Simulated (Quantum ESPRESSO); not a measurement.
## CsBr: heat capacity C_V against temperature, fitted and tested on a withheld row

The database entry behind the starting cell differs from later determinations by our own check (0.1 to 0.3 % short, probably kX units), so it need not match the best structure at ambient conditions.

System: CsBr, 1 Cs and 1 Br in the cell, space group Pm-3m. Cell as run: a = 4.138, b = 4.138, c = 4.138 Å, angles 90.0, 90.0, 90.0°, 2 atoms. From the study “CsBr (Pm-3m): phonons by linear response”.

Method: DFT LDA, scalar-relativistic, plane waves, PseudoDojo norm-conserving pseudopotentials (Quantum ESPRESSO 7.5). Settings shared by all rows: cutoff 53 Ry, 8×8×8 k-mesh, fixed occupations, 4×4×4 q-mesh, acoustic sum rule “simple”, DOS mesh 11×11×11. These are harmonic frequencies at zero temperature: anharmonic shifts and linewidths and thermal expansion are left out. Spin-orbit coupling is left out, which can matter for the heavy elements here.

Harmonic thermodynamic functions per atom, summed over the density of states scaled to three modes an atom; melting is ignored.

Results; the value marked ? is withheld:

```tsv
temperature (K)	heat capacity C_V (J/mol-atom/K)
0	0.00
50	18.21
100	22.93
200	?
300	24.71
400	24.81
500	24.86
600	24.88
700	24.90
800	24.91
900	24.92
1000	24.92
```

**Question.** Choose a law, fit it, and give the withheld heat capacity C_V (temperature = 200 K).

**Law.** At high temperature the harmonic heat capacity approaches 3R as C_V = 3R (1 − Θ²/20T² + b/T⁴), a parabola in 1/T², with Θ the second-moment Debye temperature. Only rows above 0.85 × 3R are used. In symbols, C_V = c0 + c1 w + c2 w², w = 10⁴/T², with heat capacity C_V in J/mol-atom/K.

**Fit.** Least squares on 9 rows gives c0 = 24.9426, c1 = -2.1101 and c2 = 0.097497.

```tsv
temperature (K)	w	computed	fit	computed − fit
100	1	22.93	22.930	0.000
300	0.11111	24.71	24.709	0.001
400	0.0625	24.81	24.811	-0.001
500	0.04	24.86	24.858	0.002
600	0.027778	24.88	24.884	-0.004
700	0.020408	24.90	24.900	0.000
800	0.015625	24.91	24.910	0.000
900	0.012346	24.92	24.917	0.003
1000	0.01	24.92	24.922	-0.002
```

The intercept, 24.94, stands against 3R = 24.94 J/(mol K). From the linear term, Θ = √(−20 × 10⁴ c1 / c0) = 130 K.

**Prediction.** At temperature = 200 K, w = 0.25, so the law predicts 24.421 J/mol-atom/K. The computed value is 24.42 J/mol-atom/K, within one unit of its last digit of the prediction. The row lies between fitted rows, so this is an interpolation. The miss is of the size of the rounding of the printed values.

Wall times in the study that this comes from, which may hold more runs than are used here (LDA, CsBr, 2 atoms, k-mesh 8×8×8, cutoff 53 Ry), on shared hosts:

| program | run | q-mesh | hardware | wall time |
| --- | --- | --- | --- | --- |
| Quantum ESPRESSO's pw.x | SCF | – | 4 MPI ranks of Arm Neoverse V1 | 7.5 s |
| Quantum ESPRESSO's ph.x | phonons by linear response | 4×4×4 | 4 MPI ranks of Arm Neoverse V1 | 38 min |
| Quantum ESPRESSO's matdyn.x | phonon density of states | 4×4×4 | 1 thread of Arm Neoverse V1 | 1.8 s |

Each time is that of one step. Some steps read the files of earlier runs, which need not all be listed here.

[Host names and launcher messages were left out of these logs when they were recorded.]

[Logs are printed without paths, hosts, clocks, repeated set-up lines and the standing remarks that a program may print on its own settings, such as how far it seeks lower states.]

[Hosts, paths, dates, database ids (printed as entryN), source tags and the programs' standing remarks are cut or masked in the printed files.]
